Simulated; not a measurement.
# Beryllium's E2g Raman mode as a pressure gauge: Grüneisen parameter, slope and range in LDA

I want to know how much stress a displaced Raman line reveals in a beryllium part such as an X-ray window. Hexagonal close-packed Be has a single Raman-active optical mode, E2g, in which neighbouring basal planes slide against each other. I estimate its slope with pressure from three volumes near rest, then test by hand how far the result carries.

## What I start from

| quantity | symbol | value | unit | origin |
| --- | --- | --- | --- | --- |
| volume ratio of the withheld run | V^*/V_0 | 0.92 | – | imposed in the run |
| its pressure | P^* | 12.55 | GPa | computed [1] |
| shift read from a spectrum | Δω | −2 | cm⁻¹ | chosen condition |

[1] Computed: unnamed code, plane waves and PAW, LDA, linear response at the zone centre, on cells relaxed at the same level.

Frequency and pressure near rest (shape and atoms relaxed at each volume) (computed: unnamed code, plane waves and PAW, LDA, linear response at the zone centre, on cells relaxed at the same level):

| V/V₀ | ln(V/V₀) | P (GPa) | ω (cm⁻¹) | ln ω |
| --- | --- | --- | --- | --- |
| 0.98 | −0.02020 | 2.743 | 485.78 | 6.18576 |
| 1.00 | 0.00000 | 0.007 | 478.27 | 6.17018 |
| 1.02 | 0.01980 | −2.503 | 470.94 | 6.15473 |

All the computed values are LDA results from the program. Starting structures of one or more of the runs came from the Crystallography Open Database. The axial ratio was free at each volume, so the derivatives below belong to hydrostatic pressure and not to uniform scaling of the cell.

## The slope at rest

Two definitions suffice:

γ = −d ln ω/d ln V

B = −dP/d ln V

Dividing one by the other removes the volume:

dω/dP = γω/B

I replace the derivatives at rest by differences between the outer rows of the table. The two steps in ln V are almost equal, so the curvature nearly cancels.

γ = −(6.15473 − 6.18576)/(0.01980 + 0.02020) = 0.7758

B₀ = −(−2.503 − 2.743) GPa/(0.01980 + 0.02020) = 131.2 GPa

dω/dP = 0.7758 × 478.27 cm⁻¹/131.2 GPa = 2.83 cm⁻¹/GPa

## Carrying it to V∗/V₀ = 0.92

If γ stays constant, its definition integrates to a power law:

ω = ω₀(V/V₀)^(−γ)

ω∗₍₁₎ = 478.27 cm⁻¹ × 0.92^(−0.7758) = 510.2 cm⁻¹

This is a shift of 510.2 − 478.27 = 31.9 cm⁻¹.

The one-sided differences show whether γ really is constant:

γ₋ = −(6.17018 − 6.18576)/0.02020 = 0.7713 (compressed side)

γ₊ = −(6.15473 − 6.17018)/0.01980 = 0.7803 (expanded side)

They belong to midpoints half the full interval apart, so the drift is

γ′ = (0.7803 − 0.7713)/[(0.01980 + 0.02020)/2] = 0.45

Because γ′ is a small difference of close numbers, rounding in the table alone can move it by about 0.1. I take γ as linear in L = ln(V/V₀) and integrate once more:

ln ω = ln ω₀ − γL − ½γ′L²

Here L = ln 0.92 = −0.08338 and L² = 0.006952, so the last term is 0.45 × 0.006952/2 = 0.001564.

ω∗₍₂₎ = 478.27 cm⁻¹ × exp(0.7758 × 0.08338 − 0.001564) = 509.4 cm⁻¹

The shift is now 31.1 cm⁻¹.

In an experiment I would more likely know the pressure than the volume. The crudest gauge keeps the slope at its rest value:

ω∗₍₃₎ = 478.27 cm⁻¹ + 2.83 cm⁻¹/GPa × 12.55 GPa = 513.8 cm⁻¹

That makes a shift of 35.5 cm⁻¹.

## Reading a small shift

For a line displaced by −2 cm⁻¹ the linear gauge is adequate:

P = −2 cm⁻¹/(2.83 cm⁻¹/GPa) = −0.707 GPa

The negative sign means tension, of about 0.7 GPa. An error of 1 cm⁻¹ in reading the line would change this by roughly 0.4 GPa.

| quantity | estimate | reference | unit | estimate less reference |
| --- | --- | --- | --- | --- |
| frequency at V/V₀ = 0.92, constant γ | 510.2 | 509.5 (a) | cm⁻¹ | +0.70 (+0.1 %) |
| frequency at V/V₀ = 0.92, γ with its drift | 509.4 | 509.5 (a) | cm⁻¹ | −0.10 (−0.0 %) |
| frequency at V/V₀ = 0.92, linear in pressure | 513.8 | 509.5 (a) | cm⁻¹ | +4.3 (+0.8 %) |
| shift from rest, constant γ | 31.9 | 31.3 (a) | cm⁻¹ | +0.60 (+1.9 %) |
| frequency at rest, against measurement (context) | 478.27 | 455 (b) | cm⁻¹ | +23 (+5.1 %) |

(a) Full calculation of the withheld run, as in [1].

(b) Measured: "D retention and material defects probed using Raman microscopy in JET limiter samples and beryllium-based synthesized samples" (2021, arXiv:2109.15077); Raman spectroscopy; crystalline beryllium, reference value from earlier work; literature value quoted in the methods section; measurement temperature and sample not stated.

## What the comparison says

The compressed reference is a full calculation at the same LDA level, so it tests my extrapolation and not the functional. The shift is the stricter measure, since most of the frequency was already there at rest. Constant γ overestimates the shift by about 2 %. With the drift included, the remaining difference lies within the rounding doubt of γ′, and I call that agreement.

The linear gauge is 4.3 cm⁻¹ too high. With B held at B₀, the imposed pressure would change ln V by nearly 0.10 in magnitude, while the actual change is about 0.08. This neglected stiffening accounts for an excess of between 4 and 5 cm⁻¹. Leaving out the growth of ω in the slope takes back about 1 cm⁻¹, and leaving out the fall of γ adds a little less than that. Used in reverse, the linear gauge would report a pressure about 1.5 GPa too low at this compression.

The measured line at rest is a different matter: the computed frequency is 23 cm⁻¹ above it. The measured value is quoted from earlier work without temperature or sample, but those details are unlikely to explain 5 %. I argue that volume is the main cause. LDA usually makes light metals too dense, and the static calculation also omits zero-point and thermal expansion. In the full calculation, expanding the cell by about 6 % brings the line almost down to the measured one, so a volume error of that size would account for nearly the whole miss. The adiabatic treatment of the metal's electrons probably errs the other way, because it tends to soften such a mode more than light scattering sees.

## Limits, and the next calculation

The −0.7 GPa holds only for hydrostatic stress. Equal biaxial stress in the basal plane shifts the line with another coefficient, and unequal in-plane stress also splits it. Laser heating normally lowers the line and can pass for tension.

Next I would repeat the three-volume series around the measured room-temperature volume, taking only differences of pressure. The pressures in the table show B falling by roughly 3 % for each 1 % of expansion, much faster than ω, so the slope should rise. For a volume error of 6 % it would rise by about 20 %, and the same −2 cm⁻¹ would then stand for a tension nearer 0.6 GPa.

Wall times in the study that this comes from, which may hold more runs than are used here (LDA, Be, 2 atoms, cutoff 420 eV), all on 4 threads of Arm Neoverse V2, shared host:

| run | k-mesh | runs | wall time |
| --- | --- | --- | --- |
| cell relaxation | 9×9×6 | 1 | 0.68 s |
| cell relaxation | 21×21×12 | 1 | 2.5 s |
| cell relaxation | 24×24×12 | 10 | 2.6 to 2.8 s each |
| DFPT phonons | 24×24×12 | 10 | 4.5 to 5.1 s each |
